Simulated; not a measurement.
# K_i (4-fold void) in K2PtC2 (P-3m1), charge −1

How does the lattice of K2PtC2 (P-3m1) respond to K_i (4-fold void) at charge −1, and which states lie at the filling edge? The model is a cell of 40 host atoms with 1 K put in.

Method: plane-wave PAW DFT, LDA; relaxation and single points of a defect supercell at fixed charge in a uniform background.

## Step 1: Set-up

The cell holds 41 atoms: 17 K, 8 Pt and 16 C. Cell: a = 9.944 Å, b = 9.944 Å, c = 10.318 Å, α = 90.0°, β = 90.0°, γ = 120.0°. It derives from K2PtC2 (space group P-3m1). Nearest the centre at fractional (0.348, 0.240, 0.344): K41 at 0.00 Å, K1 at 2.44 Å, C34 at 2.45 Å, Pt33 at 2.45 Å, K2 at 2.49 Å, K7 at 2.85 Å, K21 at 2.86 Å, C40 at 3.17 Å. The cell carries charge −1.

Coordinates:

```xyz
41
Lattice="9.9444 0.0000 0.0000 -4.9722 8.6121 0.0000 0.0000 0.0000 10.3180" Properties=species:S:1:pos:R:3 pbc="T T T"
K     0.0000    2.8707    3.9983
K     2.4861    1.4353    1.1607
Pt    0.0000    0.0000    2.5795
C     0.0000    0.0000    4.5265
C     0.0000    0.0000    0.6325
K     0.0000    2.8707    9.1573
K     2.4861    1.4353    6.3197
Pt    0.0000    0.0000    7.7385
C     0.0000    0.0000    9.6855
C     0.0000    0.0000    5.7914
K    -2.4861    7.1767    3.9983
K     0.0000    5.7414    1.1607
Pt   -2.4861    4.3060    2.5795
C    -2.4861    4.3060    4.5265
C    -2.4861    4.3060    0.6325
K    -2.4861    7.1767    9.1573
K     0.0000    5.7414    6.3197
Pt   -2.4861    4.3060    7.7385
C    -2.4861    4.3060    9.6855
C    -2.4861    4.3060    5.7914
K     4.9722    2.8707    3.9983
K     7.4583    1.4353    1.1607
Pt    4.9722    0.0000    2.5795
C     4.9722    0.0000    4.5265
C     4.9722    0.0000    0.6325
K     4.9722    2.8707    9.1573
K     7.4583    1.4353    6.3197
Pt    4.9722    0.0000    7.7385
C     4.9722    0.0000    9.6855
C     4.9722    0.0000    5.7914
K     2.4861    7.1767    3.9983
K     4.9722    5.7414    1.1607
Pt    2.4861    4.3060    2.5795
C     2.4861    4.3060    4.5265
C     2.4861    4.3060    0.6325
K     2.4861    7.1767    9.1573
K     4.9722    5.7414    6.3197
Pt    2.4861    4.3060    7.7385
C     2.4861    4.3060    9.6855
C     2.4861    4.3060    5.7914
K     2.2621    2.0673    3.5543
```

Known beforehand: the electronic dielectric constant, (3.57, 3.57, 16.94), and the static one, (5.69, 5.69, 25.27), computed on the host (DFPT, LDA).

The cell's shortest repeat is 9.9 Å.

## Step 2: Geometry, LDA

Each atom starts 0.05 Å or so off its site in a random direction. Forces are taken at one point at (¼, ¼, ¼). The cell holds 1 electron more than the neutral one, with a uniform background that keeps it neutral on the whole.

Input file qm1.relax/input.yaml:

```yaml
crystal:
  lattice:
    - [4.97218275, 3.0e-08, 0.0]
    - [-2.4860914, 4.30603656, 0.0]
    - [0.0, 0.0, 5.15899584]
  atoms:
    - { symbol: K, position: [0.33333333, 0.66666667, 0.77501362] }
    - { symbol: K, position: [0.66666667, 0.33333333, 0.22498638] }
    - { symbol: Pt, position: [0.0, 0.0, 0.5] }
    - { symbol: C, position: [0.0, 0.0, 0.87740809] }
    - { symbol: C, position: [0.0, 0.0, 0.12259191] }
  supercell: [2, 2, 2]
  defects:
    - { interstitial: { symbol: K, position: [0.347501, 0.240046, 0.344472] } }
total_charge: -1
basis:
  ecutwfc: 420
  xc_grid: 2
hamiltonian:
  xc: lda
kpoints:
  mp_grid: { grid: [1, 1, 1], shift: [0.25, 0.25, 0.25] }
scf:
  occupations: { method: fixed }
  max_iter: 100
output:
  forces: true
  charged_corrections: { epsilon: [3.57, 3.57, 16.94], static_epsilon: [5.69, 5.69, 25.27] }
relax:
  f_tol: 0.02
  max_steps: 80
  random_displacement: { amplitude: 0.05, seed: 2981 }
checkpoint:
  write: "../qm1.relax.run"
  compress: false
  write_wavefunctions: true
  write_every: 100000
```

Launch:

```console
$ dft run input.yaml --threads 2 --pin off --max-ram 3768MiB --backend cpu --events-out ev --progress --plain --runs-dir out
```

Numbers of over 12 decimals in the logs are rounded to 6 here.

The program printed:

```text
[... repeated set-up lines and file paths are left out, and long positions are rounded to six places ...]
Engine: dft, aarch64-unknown-linux-gnu
Pseudopotentials: kind: paw
Pseudopotential: K, paw, valence charge 9, recommended cutoff 420 eV (normal), K.paw
Pseudopotential: Pt, paw, valence charge 18, recommended cutoff 420 eV (normal), Pt.paw
Pseudopotential: C, paw, valence charge 4, recommended cutoff 420 eV (normal), C.paw
Functional definition: SPW92
  exchange = slater_x
  correlation = pw_c
Crystal: 41 atoms, lattice volume = 883.649 Å³
Basis set: ecut = 420 eV, 17219 PW (Γ), exchange–correlation on 144×144×144 points (8 copies of the dense FFT grid, shifted against one another)
Bands: 222, of which v1, the nominal top of the filled ones, is band 181 counted from 1 (180 counted from 0)
Symmetry: 1 space group operations
k-points: 1
Non-local potential: K, projectors of the file, l = 0: 3, l = 1: 2, l = 2: 2
Non-local potential: Pt, projectors of the file, l = 0: 3, l = 1: 2, l = 2: 2, l = 3: 1
Non-local potential: C, projectors of the file, l = 0: 2, l = 1: 2, l = 2: 1
PAW form: soft (Blöchl's): semilocal exchange-correlation on the pseudo side does not see the compensation charge
PAW frozen core: K, regenerated for the run's functional, and the local potential with it (the file was generated under x = pbe(κ = 0.804, μ = 0.219515), c = pbe(β = 0.066725))
PAW frozen core: Pt, regenerated for the run's functional, and the local potential with it (the file was generated under x = pbe(κ = 0.804, μ = 0.219515), c = pbe(β = 0.066725))
PAW frozen core: C, regenerated for the run's functional, and the local potential with it (the file was generated under x = pbe(κ = 0.804, μ = 0.219515), c = pbe(β = 0.066725))
PAW one-centre angular grid: K, 110 points (default); XC on 64 Gauss nodes
PAW one-centre angular grid: Pt, 590 points (default); XC on 64 Gauss nodes
PAW one-centre angular grid: C, 110 points (default); XC on 64 Gauss nodes
Initial density: superposition of atomic densities (neutral atoms scaled as one to the charged cell's electrons: chi_scale 0, normalization atom), corrected by the library's trained network
Initial wavefunctions: pseudopotential atomic-orbital guess
Functional: x = slater, c = lda
SCF iter   1: F=—  HF=-127275.270681 eV  |F-HF|=—  |Δ(HF+E_count)|=         —  Δρ=1.60e-2  dr2=4.32e0  ethr=1.77e-3  ⟨swp⟩=5.0  Hψ=658  notcnv=0  defer=38
preconditioner: auto → Resta (q_TF=auto, 2.351 Å⁻¹)  ε∞=4.1  [insulator: Δε(μ)=0.059 eV  Ē_g=11.538 eV  n_scr=210 (ndim 8)  ℏωp=20.3 eV  f_vac=0.122  ε∞_Penn≈4.1]
SCF iter   2: F=—  HF=-127274.395044 eV  |F-HF|=—  |Δ(HF+E_count)|=   8.76e-1  Δρ=6.62e-3  dr2=6.07e-1  ethr=1.19e-3  ⟨swp⟩=2.0  Hψ=313  notcnv=0  defer=39
SCF iter   3: F=—  HF=-127274.300721 eV  |F-HF|=—  |Δ(HF+E_count)|=   9.43e-2  Δρ=3.10e-3  dr2=2.26e-1  ethr=1.68e-4  ⟨swp⟩=2.0  Hψ=260  notcnv=0  defer=39
SCF iter   4: F=—  HF=-127274.340951 eV  |F-HF|=—  |Δ(HF+E_count)|=   4.02e-2  Δρ=4.27e-3  dr2=9.77e-1  ethr=6.26e-5  ⟨swp⟩=2.0  Hψ=270  notcnv=0  defer=39  recentre
SCF iter   5: F=—  HF=-127274.273642 eV  |F-HF|=—  |Δ(HF+E_count)|=   6.73e-2  Δρ=1.56e-3  dr2=8.24e-2  ethr=6.26e-5  ⟨swp⟩=3.0  Hψ=229  notcnv=0  defer=39
SCF iter   6: F=—  HF=-127274.270623 eV  |F-HF|=—  |Δ(HF+E_count)|=   3.02e-3  Δρ=1.22e-3  dr2=7.23e-2  ethr=2.28e-5  ⟨swp⟩=2.0  Hψ=186  notcnv=0  defer=39
SCF iter   7: F=—  HF=-127274.269139 eV  |F-HF|=—  |Δ(HF+E_count)|=   1.48e-3  Δρ=6.19e-4  dr2=1.89e-2  ethr=2.00e-5  ⟨swp⟩=2.0  Hψ=186  notcnv=0  defer=38
SCF iter   8: F=—  HF=-127274.269004 eV  |F-HF|=—  |Δ(HF+E_count)|=   1.35e-4  Δρ=4.89e-4  dr2=1.26e-2  ethr=5.21e-6  ⟨swp⟩=1.0  Hψ=185  notcnv=0  defer=38
SCF iter   9: F=—  HF=-127274.268737 eV  |F-HF|=—  |Δ(HF+E_count)|=   2.67e-4  Δρ=1.58e-4  dr2=1.18e-3  ethr=3.49e-6  ⟨swp⟩=1.0  Hψ=185  notcnv=0  defer=37
SCF iter  10: F=—  HF=-127274.268643 eV  |F-HF|=—  |Δ(HF+E_count)|=   9.41e-5  Δρ=5.66e-5  dr2=1.60e-4  ethr=3.25e-7  ⟨swp⟩=2.0  Hψ=247  notcnv=0  defer=37
SCF iter  11: F=—  HF=-127274.268646 eV  |F-HF|=—  |Δ(HF+E_count)|=   2.47e-6  Δρ=4.12e-5  dr2=9.59e-5  ethr=4.41e-8  ⟨swp⟩=2.0  Hψ=229  notcnv=0  defer=37
SCF iter  12: F=-127274.268644 eV  HF=-127274.268644 eV  |F-HF|=3.90e-7  |Δ(HF+E_count)|=   1.50e-6  Δρ=6.89e-6  dr2=9.11e-7  ethr=2.76e-9  ⟨swp⟩=3.0  Hψ=657  notcnv=0
SCF 1 converged in 12 iterations: F = -127274.268644 eV  dr2 = 9.11e-7
  greatest PAW one-centre occupation: 1.000 electrons in one spin orbital (limit 2), on the Pt atom at site 32 (counted from 0), in its partial waves of l = 0
relax step   1: F+E_penalty+E_count = -127274.26864366 eV  Δ(F+E_penalty+E_count) = +0.000e0 eV  max|allowed force component| = 4.291e0 eV/Å  Δτ_max = 0.0000 Å  (12 SCF iters, dr2 threshold 1.00e-5 eV, accepted)
[... the SCF cycles and remarks between the steps are left out from here to the last step ...]
relax step   2: F+E_penalty+E_count = -127276.06247321 eV  Δ(F+E_penalty+E_count) = -1.794e0 eV  max|allowed force component| = 1.603e0 eV/Å  Δτ_max = 0.1916 Å  (9 SCF iters, dr2 threshold 1.00e-4 eV, accepted)
relax step   3: F+E_penalty+E_count = -127276.69154164 eV  Δ(F+E_penalty+E_count) = -6.291e-1 eV  max|allowed force component| = 6.427e-1 eV/Å  Δτ_max = 0.1948 Å  (9 SCF iters, dr2 threshold 1.00e-4 eV, accepted)
relax step   4: F+E_penalty+E_count = -127276.95375967 eV  Δ(F+E_penalty+E_count) = -2.622e-1 eV  max|allowed force component| = 2.725e-1 eV/Å  Δτ_max = 0.2000 Å  (8 SCF iters, dr2 threshold 5.77e-5 eV, accepted)
relax step   5: F+E_penalty+E_count = -127277.00415534 eV  Δ(F+E_penalty+E_count) = -5.040e-2 eV  max|allowed force component| = 7.967e-2 eV/Å  Δτ_max = 0.2000 Å  (9 SCF iters, dr2 threshold 1.19e-5 eV, accepted)
relax step   6: F+E_penalty+E_count = -127277.01191139 eV  Δ(F+E_penalty+E_count) = -7.756e-3 eV  max|allowed force component| = 5.819e-2 eV/Å  Δτ_max = 0.0647 Å  (10 SCF iters, dr2 threshold 5.43e-7 eV, accepted)
relax step   7: F+E_penalty+E_count = -127277.01461012 eV  Δ(F+E_penalty+E_count) = -2.699e-3 eV  max|allowed force component| = 3.161e-2 eV/Å  Δτ_max = 0.0582 Å  (10 SCF iters, accepted)
relax step   8: F+E_penalty+E_count = -127277.01453685 eV  Δ(F+E_penalty+E_count) = +7.327e-5 eV  max|allowed force component| = 2.607e-2 eV/Å  Δτ_max = 0.0350 Å  (11 SCF iters, rejected (line search))
SCF iter   1: F=—  HF=-127277.028550 eV  |F-HF|=—  |Δ(HF+E_count)|=         —  Δρ=2.58e-3  dr2=3.94e-2  ethr=1.04e-4  ⟨swp⟩=5.0  Hψ=454  notcnv=0  defer=39
SCF iter   2: F=—  HF=-127277.018092 eV  |F-HF|=—  |Δ(HF+E_count)|=   1.05e-2  Δρ=1.23e-3  dr2=6.65e-3  ethr=1.09e-5  ⟨swp⟩=2.0  Hψ=313  notcnv=0  defer=39
SCF iter   3: F=—  HF=-127277.016826 eV  |F-HF|=—  |Δ(HF+E_count)|=   1.27e-3  Δρ=5.52e-4  dr2=7.02e-3  ethr=1.84e-6  ⟨swp⟩=2.0  Hψ=317  notcnv=0  defer=39
SCF iter   4: F=—  HF=-127277.016439 eV  |F-HF|=—  |Δ(HF+E_count)|=   3.87e-4  Δρ=3.02e-4  dr2=3.28e-3  ethr=1.84e-6  ⟨swp⟩=2.0  Hψ=217  notcnv=0  defer=38
SCF iter   5: F=—  HF=-127277.016256 eV  |F-HF|=—  |Δ(HF+E_count)|=   1.83e-4  Δρ=1.31e-4  dr2=5.75e-4  ethr=9.07e-7  ⟨swp⟩=2.0  Hψ=186  notcnv=0  defer=37
SCF iter   6: F=—  HF=-127277.016219 eV  |F-HF|=—  |Δ(HF+E_count)|=   3.65e-5  Δρ=5.52e-5  dr2=5.82e-5  ethr=1.59e-7  ⟨swp⟩=2.0  Hψ=186  notcnv=0  defer=37
SCF iter   7: F=—  HF=-127277.016091 eV  |F-HF|=—  |Δ(HF+E_count)|=   1.29e-4  Δρ=2.42e-5  dr2=9.20e-6  ethr=1.61e-8  ⟨swp⟩=2.0  Hψ=223  notcnv=0  defer=37
SCF iter   8: F=—  HF=-127277.016090 eV  |F-HF|=—  |Δ(HF+E_count)|=   7.86e-7  Δρ=8.96e-6  dr2=1.38e-6  ethr=2.54e-9  ⟨swp⟩=2.0  Hψ=254  notcnv=0  defer=37
SCF iter   9: F=—  HF=-127277.016090 eV  |F-HF|=—  |Δ(HF+E_count)|=   1.32e-8  Δρ=2.88e-6  dr2=1.35e-7  ethr=3.80e-10  ⟨swp⟩=2.0  Hψ=258  notcnv=0  defer=37
SCF iter  10: F=-127277.016090 eV  HF=-127277.016090 eV  |F-HF|=3.56e-8  |Δ(HF+E_count)|=   2.37e-8  Δρ=1.73e-6  dr2=5.18e-8  ethr=2.76e-11  ⟨swp⟩=4.0  Hψ=649  notcnv=0
SCF 9 converged in 10 iterations: F = -127277.016090 eV  dr2 = 5.18e-8
relax step   9: F+E_penalty+E_count = -127277.01608989 eV  Δ(F+E_penalty+E_count) = -1.480e-3 eV  max|allowed force component| = 1.148e-2 eV/Å  Δτ_max = 0.0175 Å  (10 SCF iters, accepted)
NSCF: frozen V_eff on 1 k-points
the band table was solved once a step of the walk had ended and its energy, with any forces and stress, was formed, with the checks that follow a solve (989 applications of the Hamiltonian). They found nothing against the state; [...]
SCF converged after 10 iterations
Free energy (F): -127277.016090 eV
Harris-Foulkes:  -127277.016090 eV  (|F-HF|=3.56e-8)
Internal energy: -127277.016090 eV  (E = F + TS)
E sigma→0 (E₀):  -127277.016090 eV
Fermi energy:    7.980820 eV
--- Per-component energies (eV) ---
  E_band       = -4751.616368
  E_kinetic    = 10870.964413
  E_local      = -35498.491559  (includes V_loc(G=0)·N_el)
  E_nonlocal   = 2379.624972
  E_hartree    = 13331.930430
  E_xc         = -5112.248423
  E_vxc        = -6157.309942  (∫ρ·V_xc dr)
  E_paw        = -87518.686795  (= ΣΔE_a)
  E_vpaw       = -3010.270024  (= ΣTr[D̂ρ^β])
  E_aug_tail   = 0.001551  (compensation charges beyond the density's cutoff)
  E_ewald      = -25739.204454
  E_core_change = 9.093775  (= ΣΔE_core)
  E_smearing   = -0.000000  (= −TS)
  E_closure    = -0.000000  (closes the sum)
  E_deformation_potential = -13.830155  (in the stress; not in F)
  Σ components = -127277.016090   (vs F -127277.016090, Δ=0.00e0)
--- Forces (eV/Å), atoms counted from 1 ---
  atom   1  K      0.00073695    -0.00454657    -0.00137858
  atom   2  K      0.00209122    -0.00284624     0.00204986
  atom   3  Pt     0.00449425     0.00851261     0.00024065
  atom   4  C      0.00305456     0.00233146     0.00162080
  [... 2 atoms left out ...]
  atom   7  K     -0.00055434    -0.00515199    -0.00203715
  [... 13 atoms left out ...]
  atom  21  K     -0.00063240    -0.00414437    -0.00284510
  [... 11 atoms left out ...]
  atom  33  Pt    -0.00172493    -0.00036268    -0.00153433
  atom  34  C      0.00346324     0.00122438     0.00379619
  [... 5 atoms left out ...]
  atom  40  C     -0.00573512     0.00095924    -0.00667196
  atom  41  K     -0.00041259    -0.00499089    -0.00253508
  max |Σ_I F_I| component: 5.19e-5 eV/Å
--- Charged-cell corrections in eV (Makov–Payne, q = -1.000 e, ε = [5.690, 5.690, 25.270]) ---
  F (periodic)     = -127277.016090  (uncorrected; the corrections below are reported, never added to it)
  E_corr1          = +0.196311  (monopole, q²α_M/2ε̄L, of the cell on which ε is isotropic)
  F Makov-Payne    = -127276.819779  (F + E_corr1; no measured alignment; for a localised charge, not one spread in a band: unchecked)
  no potential alignment in this run, which stands beside a crystal: run the host's input off dft write-host-input, and read the two finished runs by dft place-levels (neither reads a slab, a wire or a sheet, whose cell leaves a vacuum)
--- Band table (eV) ---
  k-point 0: bands = ["-91.0213", "-91.0198", "-91.0156", "-91.0139", [... 214 left out ...] "11.9007", "11.9386", "11.9748", "11.9937"]
--- Relaxed structure (9 steps of the walk, 8 accepted, 0 SCFs on fresh bases) ---
  F+E_penalty+E_count = -127277.01608989 eV   max|allowed force component| = 1.148e-2 eV/Å
  atoms:
    - { symbol: K, position: [0.160416, 0.345861, 0.397888] }
    - { symbol: K, position: [0.332701, 0.169061, 0.052877] }
    - { symbol: Pt, position: [0.001931, 0.003408, 0.249966] }
    - { symbol: C, position: [0.004187, 0.005178, 0.438821] }
    [... 2 atoms left out ...]
    - { symbol: K, position: [0.330765, 0.172204, 0.660451] }
    [... 13 atoms left out ...]
    - { symbol: K, position: [0.687815, 0.343516, 0.400850] }
    [... 11 atoms left out ...]
    - { symbol: Pt, position: [0.501812, 0.498659, 0.247696] }
    - { symbol: C, position: [0.502313, 0.498463, 0.436430] }
    [... 5 atoms left out ...]
    - { symbol: C, position: [0.502971, 0.497349, 0.559880] }
    - { symbol: K, position: [0.333762, 0.169191, 0.366921] }
```

Wall time 2.3 min (2 threads of Arm Neoverse V2, shared host); peak memory 1.3 GiB; 4.6 min of CPU time.

Step by step:

| step | energy less that of the first step (eV) | largest force component (eV/Å) |
| --- | --- | --- |
| 1 | 0.0000 | 4.2909 |
| 2 | -1.7938 | 1.6032 |
| 3 | -2.4229 | 0.6427 |
| 4 | -2.6851 | 0.2725 |
| 5 | -2.7355 | 0.0797 |
| 6 | -2.7433 | 0.0582 |
| 7 | -2.7460 | 0.0316 |
| 8 | -2.7459 | 0.0261 |
| 9 | -2.7474 | 0.0115 |

Relaxation step 8 was tried and not accepted.

The atoms that moved most (Å, from the sites as typed, ahead of the random displacement, the mean shift of all atoms taken out):

| atom | dx | dy | dz | length |
| --- | --- | --- | --- | --- |
| K41 | 0.214 | -0.618 | 0.237 | 0.695 |
| K2 | -0.020 | 0.013 | -0.610 | 0.611 |
| K7 | -0.055 | 0.040 | 0.500 | 0.504 |
| K21 | 0.158 | 0.080 | 0.143 | 0.227 |
| K1 | -0.126 | 0.100 | 0.112 | 0.196 |
| K11 | 0.003 | -0.163 | 0.060 | 0.174 |
| C30 | -0.119 | 0.067 | -0.003 | 0.137 |
| K26 | 0.085 | 0.057 | 0.084 | 0.132 |

The largest force component ends at 0.0115 eV/Å, within the tolerance of 0.02 eV/Å. The energy fell by 2.75 eV, counted from the randomly displaced start.

Neighbours of K41 at the end:

| atom | distance (Å) |
| --- | --- |
| C24 | 2.880 |
| C34 | 2.925 |
| C4 | 2.934 |
| K7 | 3.029 |
| K1 | 3.031 |
| K11 | 3.060 |
| Pt23 | 3.065 |
| K21 | 3.069 |
| Pt33 | 3.093 |
| Pt3 | 3.102 |

[end of part 1 of 2]

[Logs are printed without paths, hosts, clocks, repeated set-up lines and the standing remarks that a program may print on its own settings, such as how far it seeks lower states.]

[Hosts, paths, dates, database ids (printed as entryN), source tags and the programs' standing remarks are cut or masked in the printed files.]

[A defect's name tells the site on which it was built; relaxed atoms can leave that site.]

[For some hosts the program warned that the k-mesh of the response run may be too coarse for force constants and the static dielectric constant; such warnings are not shown here.]
